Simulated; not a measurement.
# Optical response of a layer of CdCl2 (model structure), part 2 of 2

Aim: how much light one layer of CdCl2 (model structure) absorbs, and at which energies. The cell was made here by substitution or stacking, whether or not such a phase is known.

DFT, PBE, plane-wave PAW, default files, scalar-relativistic, independent-particle optical response without local fields.

So far. Step 3 (Ground state and bands): There is a gap, 3.65 eV on the path, so no carriers' term is needed.

**4. Spectrum**

With the density converged, the vertical transitions are summed over the zone.

This step: DFT, PBE, plane-wave PAW, default files, scalar-relativistic, independent-particle optical response without local fields.

The input, input.yaml:

```yaml
crystal:
  lattice:
    - [4.0747388429, 0.0, 0.0]
    - [0.0, 4.0747388429, 0.0]
    - [0.0, 0.0, 17.93]
  atoms:
    - { symbol: Cd, position: [0.0, 0.0, 0.5] }
    - { symbol: Cl, position: [0.5, 0.0, 0.5816279707] }
    - { symbol: Cl, position: [0.0, 0.5, 0.4183720293] }
kpoints:
  mp_grid: { grid: [7, 7, 1] }
scf:
  occupations: { method: fixed }
hamiltonian:
  xc: pbe
  pseudopotentials: { kind: paw }
output:
  optics:
    e_range: [0, 10]
    de: 0.05
    sigma: 0.05
    nscf_kmesh: { grid: [12, 12, 1] }
    bands: { spectra_wanted_up_to: 10 }
```

Command:

```
dft run input.yaml --threads 4 --pin off --max-ram 8192MiB --backend cpu --events-out ev --progress --plain --runs-dir out
```

Numbers of over 12 decimals in the logs are rounded to 6 here.

The program printed:

```text
[...]
Crystal: 3 atoms, lattice volume = 297.701 Å³
Basis set: ecut = 420 eV, 5851 PW (Γ)
Bands: 21, of which v1, the nominal top of the filled ones, is band 17 counted from 1 (16 counted from 0)
Symmetry: 8 space group operations
[...]
k-points: 10 of 49
[...]
SCF iter   1: F=—  HF=-10416.622373 eV  |F-HF|=—  |Δ(HF+E_count)|=         —  Δρ=3.33e-4  dr2=5.57e-4  ethr=1.77e-3  ⟨swp⟩=5.1  Hψ=1027  notcnv=0  defer=16
[...]
SCF iter   8: F=-10416.624038 eV  HF=-10416.624038 eV  |F-HF|=0.00e0  |Δ(HF+E_count)|=  1.38e-10  Δρ=5.13e-8  dr2=8.53e-12  ethr=1.00e-12  ⟨swp⟩=10.2  Hψ=1078  notcnv=0
SCF 1 converged in 8 iterations: F = -10416.624038 eV  dr2 = 8.53e-12
[...]
output.optics: what the bands over the 37 summed would add to eps1, eps2 and the energy-loss function is held between a lower and an upper bound (12 Lanczos steps). eps1, eps2 and their loss function (loss_summed_bands) are given on every row as the summed bands alone make them. Along an axis, on a row where the two bounds hold the loss function to about 1 % of the greater of itself and 0.5 % of |1/eps|, its cell (loss_completed) is given, with the completed eps1 and eps2 that it is formed of (a cell that is left empty reads nan in the table and null in the record). The two bounds hold it so along every axis on all 201 rows up to 10.000 eV. [rest of the remark cut]
SCF converged after 8 iterations
Free energy (F): -10416.624038 eV
[...]
Internal energy: -10416.624038 eV  (E = F + TS)
E sigma→0 (E₀):  -10416.624038 eV
Fermi energy:    -4.996699 eV
[...]
--- Band table (eV; the first three rows and the last of 10) ---
  k-point 0: bands = [... 13 lower, -5.9306, -5.2766, -4.9967, -4.9967, -1.3511, 1.0172, 2.6463, 2.8172]
  k-point 1: bands = [... 13 lower, -5.8790, -5.3077, -5.1399, -5.0009, -1.0708, 1.3877, 2.7391, 2.9344]
  k-point 2: bands = [... 13 lower, -5.7563, -5.4968, -5.2947, -5.0161, -0.5779, 2.1747, 2.7513, 3.3401]
  k-point 9: bands = [... 13 lower, -6.0751, -5.9872, -5.7194, -5.5526, 0.8725, 2.0438, 2.0767, 4.7387]
```

The job ended after 32 s (4 threads of AMD EPYC 7R43, shared host; peak memory 0.92 GiB).

Numbers from this step:

| Item | Value |
| --- | --- |
| static polarisability along x | 1.040 Å |
| onset (0.5 % absorbance, or the direct gap if higher) | 3.646 eV |
| strongest absorbance peak | 8.120 eV |
| peak absorbance | 12.52 % |
| least direct gap on the mesh | 3.646 eV |
| bands summed | 37 |
| spectra valid up to | 13.93 eV |
| program's estimate of the k-sum error in Im epsilon | 0.18 % |
| electrons in the f-sum | 11.88 |

The absorbance of the free sheet, E ∥ x or y has structure finer than the step of the table below, so its rows give means over 0.25 eV, whole bins alone (the curve runs from 0 to 10 eV). Peaks (eV: height): 5.400: 7.55, 6.950: 5.17, 8.100: 12.3, 8.650: 9.48.

Table of absorbance of the free sheet, E ∥ x or y by photon energy; means over each step:

photon energy (eV), absorbance of the free sheet, E ∥ x or y (%) and a bar:
```
     3.25        0.0 
     3.50        0.1 
     3.75        1.3 ####
     4.00        1.4 ####
     4.25        1.4 ####
     4.50        1.6 #####
     4.75        2.4 #######
     5.00        2.6 ########
     5.25        4.8 ###############
     5.50        5.3 #################
     5.75        3.2 ##########
     6.00        2.6 ########
     6.25        2.8 #########
     6.50        2.6 ########
     6.75        2.6 ########
     7.00        3.9 ############
     7.25        3.0 #########
     7.50        4.0 #############
     7.75        6.9 ######################
     8.00        9.6 ##############################
     8.25        9.3 #############################
     8.50        6.2 ###################
     8.75        8.4 ##########################
     9.00        7.6 ########################
     9.25        4.7 ###############
     9.50        6.9 ######################
     9.75        7.8 ########################
```

The Im polarisability per area, E ∥ x or y has structure finer than the step of the table below, so its rows give means over 0.25 eV, whole bins alone (the curve runs from 0 to 10 eV). Peaks (eV: height): 5.400: 2.38, 6.950: 1.23, 8.100: 2.75, 8.650: 1.91.

The Im polarisability per area, E ∥ x or y by photon energy; means over each step:

| photon energy (eV) | Im polarisability per area, E ∥ x or y (Å) |
| --- | --- |
| 3.25 | 0 |
| 3.50 | 0.0289 |
| 3.75 | 0.555 |
| 4.00 | 0.568 |
| 4.25 | 0.520 |
| 4.50 | 0.550 |
| 4.75 | 0.805 |
| 5.00 | 0.852 |
| 5.25 | 1.52 |
| 5.50 | 1.61 |
| 5.75 | 0.895 |
| 6.00 | 0.705 |
| 6.25 | 0.722 |
| 6.50 | 0.635 |
| 6.75 | 0.625 |
| 7.00 | 0.919 |
| 7.25 | 0.669 |
| 7.50 | 0.884 |
| 7.75 | 1.51 |
| 8.00 | 2.10 |
| 8.25 | 1.98 |
| 8.50 | 1.23 |
| 8.75 | 1.65 |
| 9.00 | 1.45 |
| 9.25 | 0.849 |
| 9.50 | 1.23 |
| 9.75 | 1.37 |

Table of Re polarisability per area, E ∥ x or y by photon energy:

| photon energy (eV) | Re polarisability per area, E ∥ x or y (Å) |
| --- | --- |
| 0.00 | 1.04 |
| 0.25 | 1.04 |
| 0.50 | 1.04 |
| 0.75 | 1.05 |
| 1.00 | 1.06 |
| 1.25 | 1.07 |
| 1.50 | 1.09 |
| 1.75 | 1.11 |
| 2.00 | 1.13 |
| 2.25 | 1.16 |
| 2.50 | 1.20 |
| 2.75 | 1.25 |
| 3.00 | 1.32 |
| 3.25 | 1.43 |
| 3.50 | 1.64 |
| 3.75 | 1.69 |
| 4.00 | 1.46 |
| 4.25 | 1.44 |
| 4.50 | 1.60 |
| 4.75 | 1.52 |
| 5.00 | 1.63 |
| 5.25 | 1.88 |
| 5.50 | 0.355 |
| 5.75 | 0.541 |
| 6.00 | 0.751 |
| 6.25 | 0.922 |
| 6.50 | 0.869 |
| 6.75 | 1.14 |
| 7.00 | 0.774 |
| 7.25 | 1.16 |
| 7.50 | 1.67 |
| 7.75 | 1.85 |
| 8.00 | 1.43 |
| 8.25 | -0.0337 |
| 8.50 | 0.746 |
| 8.75 | 0.261 |
| 9.00 | 0.187 |
| 9.25 | -0.0299 |
| 9.50 | 0.464 |
| 9.75 | 0.665 |
| 10.00 | 0.613 |

**5. Static response with local fields**

A static field by perturbation theory: the induced potential is included, and the Born charges come with it.

This step: DFT, PBE, plane-wave PAW, default files, scalar-relativistic, static field response by perturbation theory with local fields.

input.yaml, the sections that differ from step 4:

```yaml
crystal:
  lattice:
    - [4.0747388429, 0.0, 0.0]
    - [0.0, 4.0747388429, 0.0]
    - [0.0, 0.0, 17.93]
  atoms:
    - { symbol: Cd, position: [0.0, 0.0, 0.5] }
    - { symbol: Cl, position: [0.5, 0.0, 0.5816279707] }
    - { symbol: Cl, position: [0.0, 0.5, 0.4183720293] }
  periodic: [true, true, false]
dielectric: {}
# kpoints, scf, hamiltonian: as in step 4
# output: removed
```

The program printed:

```text
[...]
Warning: crystal.symmetry: narrowed to the stabiliser of the run's FFT grids — unitary ops 8 → 4. A dielectric: run reduces its k-points by its symmetry operations and, unless it solves one direction alone, fills in the field directions that it does not solve by them, which is exact only for operations that map its FFT grids onto themselves: under any other, a row that it fills in would bear another direction's share of the grids' error, or an atom's Born charges a like atom's. Excluded: 4 operations. The run can therefore solve more perturbations, solve them on more k-points, or both, and cost more. [rest of the remark cut]
[...]
Crystal: 3 atoms, lattice volume = 492.366 Å³
Basis set: ecut = 420 eV, 9651 PW (Γ), exchange–correlation on 60×60×400 points (8 copies of the dense FFT grid, shifted against one another)
Bands: 21, of which v1, the nominal top of the filled ones, is band 17 counted from 1 (16 counted from 0)
Symmetry: 8 space group operations
k-points: 25 of 49 (irreducible under 1 space group operation, time reversal used)
[...]
SCF iter   1: F=—  HF=-10416.622093 eV  |F-HF|=—  |Δ(HF+E_count)|=         —  Δρ=3.09e-4  dr2=6.56e-4  ethr=1.77e-3  ⟨swp⟩=7.0  Hψ=2866  notcnv=0  defer=44
[...]
SCF iter   8: F=-10416.624021 eV  HF=-10416.624021 eV  |F-HF|=8.37e-11  |Δ(HF+E_count)|=  4.18e-10  Δρ=4.86e-8  dr2=1.44e-11  ethr=1.00e-12  ⟨swp⟩=19.3  Hψ=3213  notcnv=0
SCF 1 converged in 8 iterations: F = -10416.624021 eV  dr2 = 1.44e-11
[...]
DFPT response loops at Γ: preconditioner auto → none (the input reference at scf.mixing.eps_inf says where Resta's filter doesn't serve); β = 0.50; Broyden in place of MSR1
── the response to a field inside a basis, on 8×8×1 k-points: an SCF that follows is theirs, and a resumed run solves both again ──
Bands: 18, of which v1, the nominal top of the filled ones, is band 17 counted from 1 (16 counted from 0)
k-points: 16 of 64 (irreducible under 4 space group operations)
[...]
Eigensolver: Dense (16 Hₖ)
SCF iter   1: F=—  HF=-10416.617091 eV  |F-HF|=—  |Δ(HF+E_count)|=         —  Δρ=8.46e-5  dr2=6.07e-6  ethr=1.00e-1
[...]
SCF iter   4: F=-10416.617099 eV  HF=-10416.617099 eV  |F-HF|=1.28e-9  |Δ(HF+E_count)|=   7.30e-8  Δρ=1.02e-6  dr2=3.51e-9  ethr=8.51e-10
SCF 1 converged in 4 iterations: F = -10416.617099 eV  dr2 = 3.51e-9
[...]
SCF converged after 8 iterations
Free energy (F): -10416.624021 eV
[...]
Internal energy: -10416.624021 eV  (E = F + TS)
E sigma→0 (E₀):  -10416.624021 eV
Fermi energy:    -7.962106 eV
[...]
--- Band table (eV; the first three rows and the last of 25) ---
  k-point 0: bands = [... 13 lower, -8.8961, -8.2420, -7.9621, -7.9621, -4.3165, -1.9484 (-1.9484°), -0.2623, -0.2283]
  k-point 1: bands = [... 13 lower, -8.8444, -8.2731, -8.1053, -7.9663, -4.0363, -1.5779 (-1.5779°), -0.1993, -0.0745]
  k-point 2: bands = [... 13 lower, -8.7217, -8.4622, -8.2602, -7.9815, -3.5434, -0.7914 (-0.7915°), -0.2129, 0.3855]
  k-point 24: bands = [... 13 lower, -8.9237, -8.5763, -8.4342, -8.1321, -2.9298, -0.4520, 0.2434, 0.8038]
  ° read free of the cell's end (the report's vacuum.weakly_bound_levels)
--- Dielectric response (ions clamped): 3 representative field directions + reference, inside a basis on a mesh of 64 k-points (Σ response iterations 18) ---
  ε∞ (high-frequency dielectric tensor):
        1.382230     0.000000     0.000000
        0.000000     1.382230     0.000000
        0.000000     0.000000     1.123526
  α∞ (the layer's polarisability for a field applied outside it; Å, Gaussian; ε∞ is over the cell's 29.654 Å):
        0.901993     0.000000     0.000000
        0.000000     0.901993     0.000000
        0.000000     0.000000     0.291498
  Born effective charges Z* (e; rows j = field, columns β = displacement):
    site 0:
         2.32714    0.00000   -0.00000
         0.00000    2.32714    0.00000
         0.00000    0.00000    0.57455
    site 1:
        -1.74950    0.00000   -0.00000
         0.00000   -0.57764    0.00000
        -0.00000    0.00000   -0.28728
    site 2:
        -0.57764    0.00000    0.00000
         0.00000   -1.74950    0.00000
         0.00000    0.00000   -0.28728
  Z* charge neutrality: 9.415e-4 e pre-enforcement
  solved inside a basis spanned on kpoints, on 8×8×1 k-points, its susceptibility summed on 12×12×1: ε∞ is read to err by 1.4e-3, Z* by 2.2e-2 e (field_mesh: kpoints solves on kpoints); Z* is corrected for what the basis lacks
```

Elapsed: 76 s, on 4 threads; peak memory 1.8 GiB.

This step gave:

* static polarisability along x: 0.902 Å

Polarisability per area with local fields (Å):

```
0.9020 0.0000 0.0000
0.0000 0.9020 0.0000
0.0000 0.0000 0.2915
```

Diagonal elements. Born, by row:

| atom | Z*xx (e) | Z*yy (e) | Z*zz (e) |
| --- | --- | --- | --- |
| Cd1 | 2.327 | 2.327 | 0.575 |
| Cl2 | -1.75 | -0.578 | -0.287 |
| Cl3 | -0.578 | -1.75 | -0.287 |

The principal values of the polarisability per area with local fields are 0.2915, 0.9020 and 0.9020 Å.

**6. Outcome**

```yaml
gap_on_the_path: 3.65 eV
least_direct_gap_on_the_path: 3.65 eV
static_polarisability_along_x: 1.04 Å
onset_0p5_absorbance_or_the_direct_gap_if_higher: 3.65 eV
strongest_absorbance_peak: 8.12 eV
peak_absorbance: 12.5 %
static_polarisability_along_x_static_response_with_local_fields: 0.902 Å
```

What this shows: At this level (PBE, independent particles) the CdCl2 sheet has a static in-plane polarisability of 1.04 Å (0.90 Å with local fields) and absorbs 0.0 % of green light at normal incidence. The gap on the path is direct, 3.65 eV. In the base run the highest peak of the absorbance is 12.5 % of normally incident light, at 8.12 eV (E ∥ x, up to 10 eV). With local fields and the functional's kernel the static response is 0.902 against 1.04 for independent particles (-13 %). In the base spectrum excitons and phonon-assisted transitions are missing, and so are local fields; PBE gaps are as a rule too small, which pulls the onset down and the polarisability up. In the base run ε includes the program's bounded estimate of what the bands above those summed add. In the base run the cell is 17.9 Å high, and the in-plane polarisability is (ε − 1) times that height over 4π; a run in another cell uses its own height.

[Logs are printed without paths, hosts, clocks, repeated set-up lines and the standing remarks that a program may print on its own settings, such as how far it seeks lower states.]

[Hosts, paths, dates, database ids (printed as entryN), source tags and the programs' standing remarks are cut or masked in the printed files.]
